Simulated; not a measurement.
# Optical spectrum of NiHS2 (model structure), level by level

Aim: to see which settings the spectrum of NiHS2 (model structure) depends on, and what each costs. The structure is a model built here, which may or may not match a known phase.

Main program and level: unnamed code; DFT, PBE+U, plane-wave PAW, default files, scalar-relativistic, independent-particle optical response without local fields.

**1. The structure**

The cell holds 4 atoms: 1 Ni, 2 S and 1 H. Cell: a = 3.774 Å, b = 3.774 Å, c = 31.395 Å, α = 90.0°, β = 90.0°, γ = 56.1°. All O replaced by S in a single layer of NiHO2. Vacuum lies along c. The height across the vacuum is the one that the program set for its solve, not the one typed.

Structure file:

```cif
data_structure
_symmetry_space_group_name_H-M 'P 1'
_symmetry_Int_Tables_number 1
_cell_length_a 3.7739
_cell_length_b 3.7739
_cell_length_c 31.3948
_cell_angle_alpha 90.000
_cell_angle_beta 90.000
_cell_angle_gamma 56.115
_cell_volume 371.20
loop_
_atom_site_label
_atom_site_type_symbol
_atom_site_fract_x
_atom_site_fract_y
_atom_site_fract_z
_atom_site_occupancy
Ni1 Ni 0.64932 0.64932 0.28171 1
S2 S 0.00000 0.00000 0.32153 1
S3 S 0.29887 0.29887 0.24293 1
H4 H 0.03903 0.03903 0.36389 1
```

**2. Relaxation**

The structure was built or cut out here, so it is relaxed before any spectrum is computed.

This step: DFT, PBE+U, plane-wave PAW, default files, scalar-relativistic, relaxation.

The input, input.yaml:

```yaml
crystal:
  lattice:
    - [3.77393995, 0.0, 0.0]
    - [2.10405227, 3.13298369, 0.0]
    - [0.0, 0.0, 19.05109177]
  atoms:
    - { symbol: Ni, position: [0.64932007, 0.64932007, 0.46423671], spin: 1.0 }
    - { symbol: S, position: [0.0, 0.0, 0.5298526] }
    - { symbol: S, position: [0.29886798, 0.29886798, 0.40033677] }
    - { symbol: H, position: [0.03902618, 0.03902618, 0.59966323] }
  periodic: [true, true, false]
magnetization:
  spin_polarized: true
kpoints:
  mp_grid: { grid: [9, 9, 1] }
scf:
  occupations: { method: fermi_dirac, width: 0.05 }
hamiltonian:
  xc: pbe
  pseudopotentials: { kind: paw }
  hubbard: [{ species: Ni, l: d, u_eff: 6.2 }]
output:
  forces: true
  stress: true
relax:
  f_tol: 0.02
  max_steps: 50
  cell: {}
```

Run with:

```
$ dft run input.yaml --threads 4 --pin off --max-ram 8192MiB --backend cpu --events-out ev --progress --plain --runs-dir out
```

Numbers of over 12 decimals in the logs are rounded to 6 here.

What it wrote:

```text
[...]
cell:  # Å, volume = 352.6729 Å³
    - [3.725362, 0.068343, 0]
    - [2.133705, 3.054553, 0]
    - [0, 0, 31.394773]
  atoms:
    - { symbol: Ni, position: [0.571666, 0.571666, 0.282277] }
    - { symbol: S, position: [-0.000425588, -0.000425588, 0.330197] }
    - { symbol: S, position: [0.234938, 0.234938, 0.247301] }
    - { symbol: H, position: [0.181036, 0.181036, 0.350286] }
[key lines of the parts left out:]
SCF converged after 17 iterations
Magnetization: 1.0000 μB (16.0000 up, 15.0000 down)
Free energy (F): -7657.783552 eV
Fermi energy:    -5.495505 eV
P = ½ c Tr σ = -0.0042 N/m
```

It took 4.5 min on 4 threads of Arm Neoverse V2, shared host; peak memory 1.5 GiB; 17 min of CPU time.

With the open boundary the program solves in a cell lengthened to 31.4 Å along the normal; volumes below are of that cell.

Step by step:

```
step  energy less that of the first step (eV)  largest force component (eV/Å)  volume (Å³)
   1                                   0.0000                          0.5635       371.20
   2                                  -0.0662                          0.4310       362.71
   3                                  -0.1105                          0.2446       351.50
   4                                  -0.1337                          0.5169       338.46
   5                                  -0.1645                          0.3189       336.15
   6                                  -0.2106                          0.4667       340.80
   7                                  -0.2189                          1.0072       352.08
   8                                  -0.2429                          0.7512       352.41
   9                                  -0.2663                          0.0454       351.80
  10                                  -0.2663                          0.0462       351.97
  11                                  -0.2664                          0.0389       352.20
  12                                  -0.2666                          0.0051       352.73
  13                                  -0.2666                          0.0042       352.67
 14*                                  -0.2656                          0.0049       352.67
 14*                                  -0.2656                          0.0049       352.67
```

Relaxation steps marked * repeat the geometry before them on a plane-wave basis chosen anew for their cell, so energy and pressure can jump there.

```
cell as run  before  after  change
      a (Å)   3.774  3.726  -1.3 %
      b (Å)   3.774  3.726  -1.3 %
      γ (°)   56.12  54.01  -3.7 %
```

The atoms that moved most (Å, along periodic axes as changes of fractional coordinates times the final cell, across vacuum about the mean position):

```csv
atom,dx,dy,dz,length
H4,0.832,0.443,-0.427,1.035
Ni1,-0.455,-0.243,0.018,0.516
S3,-0.375,-0.200,0.137,0.446
S2,-0.002,-0.001,0.272,0.272
```

The relaxed structure:

```xyz
4
Lattice="3.7254 0.0683 0.0000 2.1337 3.0546 0.0000 0.0000 0.0000 31.3948" Properties=species:S:1:pos:R:3
Ni    3.3494    1.7853    8.8620
S    -0.0025   -0.0013   10.3665
S     1.3765    0.7337    7.7640
H     1.0607    0.5654   10.9972
```

The relaxation ends with a largest force component of 0.0049 eV/Å.

**3. Spectrum**

With the density converged, the vertical transitions are summed over the zone.

This step: DFT, PBE+U, plane-wave PAW, default files, scalar-relativistic, independent-particle optical response without local fields.

The input, input.yaml:

```yaml
crystal:
  lattice:
    - [3.7253617935, 0.0683432056, 0.0]
    - [2.1337048796, 3.0545531217, 0.0]
    - [0.0, 0.0, 31.3947733633]
  atoms:
    - { symbol: Ni, position: [0.5716659949, 0.5716659949, 0.2822766231], spin: 1.0 }
    - { symbol: S, position: [-0.0004255885, -0.0004255885, 0.3301969632] }
    - { symbol: S, position: [0.234938265, 0.234938265, 0.247300917] }
    - { symbol: H, position: [0.1810355586, 0.1810355586, 0.3502861015] }
  periodic: [true, true, false]
magnetization:
  spin_polarized: true
kpoints:
  mp_grid: { grid: [12, 12, 1] }
scf:
  occupations: { method: fermi_dirac, width: 0.1 }
hamiltonian:
  xc: pbe
  pseudopotentials: { kind: paw }
  hubbard: [{ species: Ni, l: d, u_eff: 6.2 }]
output:
  optics:
    e_range: [0, 10]
    de: 0.05
    sigma: 0.1
    drude_damping: 0.1
    nscf_kmesh: { grid: [20, 20, 1] }
    bands: { spectra_wanted_up_to: 10 }
```

What it wrote:

```text
[...]
Crystal: 4 atoms, lattice volume = 352.673 Å³
Basis set: ecut = 420 eV, 6887 PW (Γ)
Bands: 20, of which v1, the nominal top of the filled ones, is band 16 counted from 1 (15 counted from 0)
[...]
k-points: 43 of 144 (time reversal used)
[...]
SCF 1 converged in 47 iterations: F = -7657.789177 eV  dr2 = 1.52e-12
[...]
k-points: 74 of 144 (time reversal used)
[...]
SCF converged after 47 iterations
Magnetization: 1.0013 μB (16.0007 up, 14.9993 down)
[...]
Free energy (F): -7657.789177 eV
[...]
Fermi energy:    -5.532187 eV
[...]
(head of the table of spectra)
# intraband_term = drude
# n_periodic_directions = 2
# eps1_interband_at_0(xx yy zz xy xz yz) = 4.462335 6.539782 2.179110 -1.546684 -0.360522 -0.192159
# eps1_interband_at_0_completed(xx yy zz) = 4.478432 6.555749 2.195857
# k_sum = mesh_cells
# eps2_relative_error = 0.0005
# drude_weight_relative_error = 0.0134
# eps1_interband_at_0_relative_error = 0.0037
# f_sum_interband_n_eff(xx yy zz) = 14.535391 14.475274 14.391174
# f_sum_interband_n_eff_momentum_only(xx yy zz) = 15.749301 15.695599 15.702511
# fermi_ev = -5.532939
# fermi_mp_grid = 20 20 1
# fermi_mp_shift = 0 0 0
# occupation_method = fermi_dirac
# smearing_width_ev = 1e-1
# drude_damping_ev = 1e-1
# drude_plasma_energy_squared_ev2(xx yy zz xy xz yz) = 0.320552 0.378576 0.000000 -0.043199 0.000000 0.000000
# drude_plasma_energy_ev(xx yy zz) = 0.566173 0.615285 0.000000
# f_sum_intraband_n_eff(xx yy zz) = 0.081989 0.096830 0.000000
# f_sum_n_eff(xx yy zz) = 14.617380 14.572105 14.391174 of n_electrons = 31.000000
```

Wall time 9.1 min (4 threads); peak memory 4.6 GiB.

Numbers from this step:

```
magnetization                                       : 1.001 μB
absolute magnetization                              : 1.577 μB
site moments                                        : 1.189, -0.007236, -0.1270, 0.003172 μB
strongest absorbance peak                           : 7.455 eV
peak absorbance                                     : 14.90 %
bands summed                                        : 56
spectra valid up to                                 : 15.75 eV
program's estimate of the k-sum error in Im epsilon : 0.05 %
electrons in the f-sum                              : 14.62
```

The absorbance of the free sheet has structure finer than the step of the table below, so its rows give means over 0.25 eV, whole bins alone (the curve runs from 0.3 to 10 eV). Peaks (eV: height): E ∥ x 3.150: 6.30, 4.350: 4.71, 5.350: 6.42, 7.450: 14.9, 8.900: 13.2; E ∥ y 0.850: 7.90, 1.750: 7.18, 3.150: 7.13, 4.600: 4.77, 5.350: 6.57, 7.600: 12.1, 8.700: 13.3.

Absorbance of the free sheet against photon energy; means over each step:

| photon energy (eV) | E ∥ x (%) | E ∥ y (%) |
| --- | --- | --- |
| 0.50 | 1.73 | 2.21 |
| 0.75 | 2.71 | 6.17 |
| 1.00 | 2.90 | 6.94 |
| 1.25 | 2.43 | 5.58 |
| 1.50 | 1.84 | 3.61 |
| 1.75 | 3.22 | 6.50 |
| 2.00 | 3.04 | 6.34 |
| 2.25 | 2.72 | 5.62 |
| 2.50 | 3.41 | 4.49 |
| 2.75 | 3.09 | 3.44 |
| 3.00 | 4.64 | 4.70 |
| 3.25 | 4.46 | 5.09 |
| 3.50 | 1.97 | 2.88 |
| 3.75 | 2.01 | 2.45 |
| 4.00 | 2.54 | 2.48 |
| 4.25 | 4.29 | 3.60 |
| 4.50 | 4.45 | 4.64 |
| 4.75 | 3.87 | 3.88 |
| 5.00 | 4.09 | 4.84 |
| 5.25 | 6.27 | 6.32 |
| 5.50 | 4.94 | 5.47 |
| 5.75 | 4.98 | 5.18 |
| 6.00 | 8.37 | 7.22 |
| 6.25 | 8.68 | 6.52 |
| 6.50 | 9.44 | 7.08 |
| 6.75 | 9.22 | 7.92 |
| 7.00 | 9.69 | 8.33 |
| 7.25 | 12.1 | 9.90 |
| 7.50 | 14.6 | 11.5 |
| 7.75 | 12.7 | 10.8 |
| 8.00 | 10.3 | 9.97 |
| 8.25 | 10.1 | 10.9 |
| 8.50 | 10.4 | 12.0 |
| 8.75 | 12.9 | 13.2 |
| 9.00 | 12.7 | 12.8 |
| 9.25 | 11.0 | 10.4 |
| 9.50 | 9.74 | 8.21 |
| 9.75 | 9.53 | 7.93 |

**4. Cutoff, 300 eV**

The geometry of step 3 again, with the cutoff changed.

A check of the basis size.

input.yaml: that of step 3 with these lines changed.

```diff
@@ -21,2 +21,4 @@
   hubbard: [{ species: Ni, l: d, u_eff: 6.2 }]
+basis:
+  ecutwfc: 300
 output:
```

A lower cutoff is cheaper; the question is how far the property drifts.

What it wrote:

```text
Warning: basis.ecutwfc = 300 eV is below the records' recommended 420 eV, and the density's cutoff is lower with it unless basis.ecutrho_ratio is high enough to keep the records' density cutoff: compare with a run at a higher cutoff
[...]
Crystal: 4 atoms, lattice volume = 352.673 Å³
Basis set: ecut = 300 eV, 4225 PW (Γ)
Bands: 20, of which v1, the nominal top of the filled ones, is band 16 counted from 1 (15 counted from 0)
[...]
k-points: 43 of 144 (time reversal used)
[...]
SCF 1 converged in 45 iterations: F = -7657.465922 eV  dr2 = 6.45e-12
[...]
k-points: 74 of 144 (time reversal used)
[...]
SCF converged after 45 iterations
Magnetization: 1.0015 μB (16.0007 up, 14.9993 down)
[...]
Free energy (F): -7657.465922 eV
[...]
Fermi energy:    -5.543806 eV
[...]
(head of the table of spectra)
# intraband_term = drude
# n_periodic_directions = 2
[...]
# eps1_interband_at_0_completed(xx yy zz) = 4.542334 6.691641 2.202092
# k_sum = mesh_cells
# eps2_relative_error = 0.0005
# drude_weight_relative_error = 0.0129
# eps1_interband_at_0_relative_error = 0.0037
# f_sum_interband_n_eff(xx yy zz) = 14.470061 14.401678 14.317399
# f_sum_interband_n_eff_momentum_only(xx yy zz) = 15.681897 15.617236 15.630250
# fermi_ev = -5.544490
# fermi_mp_grid = 20 20 1
# fermi_mp_shift = 0 0 0
# occupation_method = fermi_dirac
# smearing_width_ev = 1e-1
# drude_damping_ev = 1e-1
[...]
# drude_plasma_energy_ev(xx yy zz) = 0.566754 0.618903 0.000000
# f_sum_intraband_n_eff(xx yy zz) = 0.082157 0.097972 0.000000
# f_sum_n_eff(xx yy zz) = 14.552218 14.499651 14.317399 of n_electrons = 31.000000
```

Wall time 5 min (4 threads); peak memory 3.7 GiB.

This step gave:

- absolute magnetization: 1.619 μB
- site moments: 1.180, -0.006686, -0.1227, 0.003158 μB
- strongest absorbance peak: 7.461 eV
- peak absorbance: 14.77 %
- spectra valid up to: 15.73 eV
- electrons in the f-sum: 14.55

The absorbance of the free sheet, E ∥ x has structure finer than the step of the table below, so its rows give means over 0.25 eV, whole bins alone (the curve runs from 0.3 to 10 eV). Peaks (eV: height): base run 3.150: 6.30, 4.350: 4.71, 5.350: 6.42, 7.450: 14.9, 8.900: 13.2; cutoff, 300 eV 3.100: 6.14, 5.300: 6.45, 7.450: 14.8, 8.900: 13.1.

The runs together, line E ∥ x. Absorbance of the free sheet, E ∥ x against photon energy; means over each step:

```
photon energy (eV)  base run (%)  cutoff, 300 eV (%)
              0.50          1.73                1.76
              0.75          2.71                2.77
              1.00          2.90                2.89
              1.25          2.43                2.40
              1.50          1.84                2.01
              1.75          3.22                3.37
              2.00          3.04                2.99
              2.25          2.72                2.77
              2.50          3.41                3.49
              2.75          3.09                3.07
              3.00          4.64                4.86
              3.25          4.46                4.12
              3.50          1.97                1.92
              3.75          2.01                2.09
              4.00          2.54                2.57
              4.25          4.29                4.29
              4.50          4.45                4.11
              4.75          3.87                3.82
              5.00          4.09                4.13
              5.25          6.27                6.31
              5.50          4.94                4.72
              5.75          4.98                4.95
              6.00          8.37                8.08
              6.25          8.68                8.53
              6.50          9.44                9.22
              6.75          9.22                9.27
              7.00          9.69                9.59
              7.25          12.1                11.9
              7.50          14.6                14.5
              7.75          12.7                12.7
              8.00          10.3                10.5
              8.25          10.1                10.2
              8.50          10.4                10.4
              8.75          12.9                12.9
              9.00          12.7                12.7
              9.25          11.0                11.1
              9.50          9.74                9.78
              9.75          9.53                9.52
```

The strongest peak stays at 7.46 eV, in 55 % of the base run's time.

**5. Functional LDA**

The cell stays as it is, so only the potential changes with the functional.

This step: DFT, LDA+U, plane-wave PAW, default files, scalar-relativistic, independent-particle optical response without local fields.

input.yaml: that of step 4 with these lines changed.

```diff
@@ -18,7 +18,5 @@
 hamiltonian:
-  xc: pbe
+  xc: lda
   pseudopotentials: { kind: paw }
   hubbard: [{ species: Ni, l: d, u_eff: 6.2 }]
-basis:
-  ecutwfc: 300
 output:
```

What it wrote:

```text
[...]
Crystal: 4 atoms, lattice volume = 352.673 Å³
Basis set: ecut = 420 eV, 6887 PW (Γ)
Bands: 20, of which v1, the nominal top of the filled ones, is band 16 counted from 1 (15 counted from 0)
[...]
k-points: 43 of 144 (time reversal used)
[...]
SCF 1 converged in 46 iterations: F = -7525.654313 eV  dr2 = 4.49e-12
[...]
k-points: 74 of 144 (time reversal used)
[...]
SCF 2 converged in 4 iterations: F = -7525.654313 eV  dr2 = 6.98e-8
[...]
SCF converged after 46 iterations
Magnetization: 1.0018 μB (16.0009 up, 14.9991 down)
[...]
Free energy (F): -7525.654313 eV
[...]
Fermi energy:    -5.692138 eV
[...]
(head of the table of spectra)
# intraband_term = drude
# n_periodic_directions = 2
[...]
# eps1_interband_at_0_completed(xx yy zz) = 4.236189 6.253613 2.262639
# k_sum = mesh_cells
# eps2_relative_error = 0.0004
# drude_weight_relative_error = 0.0126
# eps1_interband_at_0_relative_error = 0.0037
# f_sum_interband_n_eff(xx yy zz) = 14.454923 14.397781 14.314353
# f_sum_interband_n_eff_momentum_only(xx yy zz) = 15.763757 15.713383 15.724503
# fermi_ev = -5.693451
# fermi_mp_grid = 20 20 1
# fermi_mp_shift = 0 0 0
# occupation_method = fermi_dirac
# smearing_width_ev = 1e-1
# drude_damping_ev = 1e-1
[...]
# drude_plasma_energy_ev(xx yy zz) = 0.567690 0.610677 0.000000
# f_sum_intraband_n_eff(xx yy zz) = 0.082429 0.095385 0.000000
# f_sum_n_eff(xx yy zz) = 14.537352 14.493166 14.314353 of n_electrons = 31.000000
```

Run time: 8.7 min. Hardware: 4 threads; peak memory 4.6 GiB.

Read-outs, printed or worked out from the files:

- magnetization: 1.002 μB
- absolute magnetization: 1.301 μB
- site moments: 1.044, -0.003701, -0.04956, 0.003088 μB
- strongest absorbance peak: 7.295 eV
- peak absorbance: 14.73 %
- bands summed: 55
- spectra valid up to: 15.40 eV
- program's estimate of the k-sum error in Im epsilon: 0.04 %
- electrons in the f-sum: 14.54

The absorbance of the free sheet, E ∥ x has structure finer than the step of the table below, so its rows give means over 0.25 eV, whole bins alone (the curve runs from 0.3 to 10 eV). Peaks (eV: height): base run 3.150: 6.30, 4.350: 4.71, 5.350: 6.42, 7.450: 14.9, 8.900: 13.2; functional LDA 2.700: 6.22, 3.850: 6.10, 4.950: 7.27, 7.300: 14.7, 8.650: 13.5.

The runs together, line E ∥ x. Table of absorbance of the free sheet, E ∥ x by photon energy; means over each step:

| photon energy (eV) | base run (%) | functional LDA (%) |
| --- | --- | --- |
| 0.50 | 1.73 | 1.69 |
| 0.75 | 2.71 | 2.38 |
| 1.00 | 2.90 | 2.97 |
| 1.25 | 2.43 | 3.28 |
| 1.50 | 1.84 | 3.55 |
| 1.75 | 3.22 | 3.29 |
| 2.00 | 3.04 | 3.01 |
| 2.25 | 2.72 | 3.91 |
| 2.50 | 3.41 | 4.48 |
| 2.75 | 3.09 | 5.49 |
| 3.00 | 4.64 | 3.34 |
| 3.25 | 4.46 | 2.70 |
| 3.50 | 1.97 | 2.81 |
| 3.75 | 2.01 | 3.83 |
| 4.00 | 2.54 | 3.68 |
| 4.25 | 4.29 | 2.62 |
| 4.50 | 4.45 | 3.68 |
| 4.75 | 3.87 | 5.52 |
| 5.00 | 4.09 | 6.55 |
| 5.25 | 6.27 | 4.84 |
| 5.50 | 4.94 | 4.77 |
| 5.75 | 4.98 | 7.10 |
| 6.00 | 8.37 | 9.23 |
| 6.25 | 8.68 | 8.78 |
| 6.50 | 9.44 | 9.26 |
| 6.75 | 9.22 | 9.08 |
| 7.00 | 9.69 | 10.1 |
| 7.25 | 12.1 | 13.8 |
| 7.50 | 14.6 | 13.1 |
| 7.75 | 12.7 | 11.7 |
| 8.00 | 10.3 | 9.84 |
| 8.25 | 10.1 | 9.96 |
| 8.50 | 10.4 | 12.5 |
| 8.75 | 12.9 | 12.8 |
| 9.00 | 12.7 | 11.1 |
| 9.25 | 11.0 | 9.51 |
| 9.50 | 9.74 | 9.10 |
| 9.75 | 9.53 | 9.14 |

The strongest peak goes from 7.46 to 7.30 eV, at about the same cost.

(Continued in part 2 of 2.)

[Logs are printed without paths, hosts, clocks, repeated set-up lines and the standing remarks that a program may print on its own settings, such as how far it seeks lower states.]

[Hosts, paths, dates, database ids (printed as entryN), source tags and the programs' standing remarks are cut or masked in the printed files.]
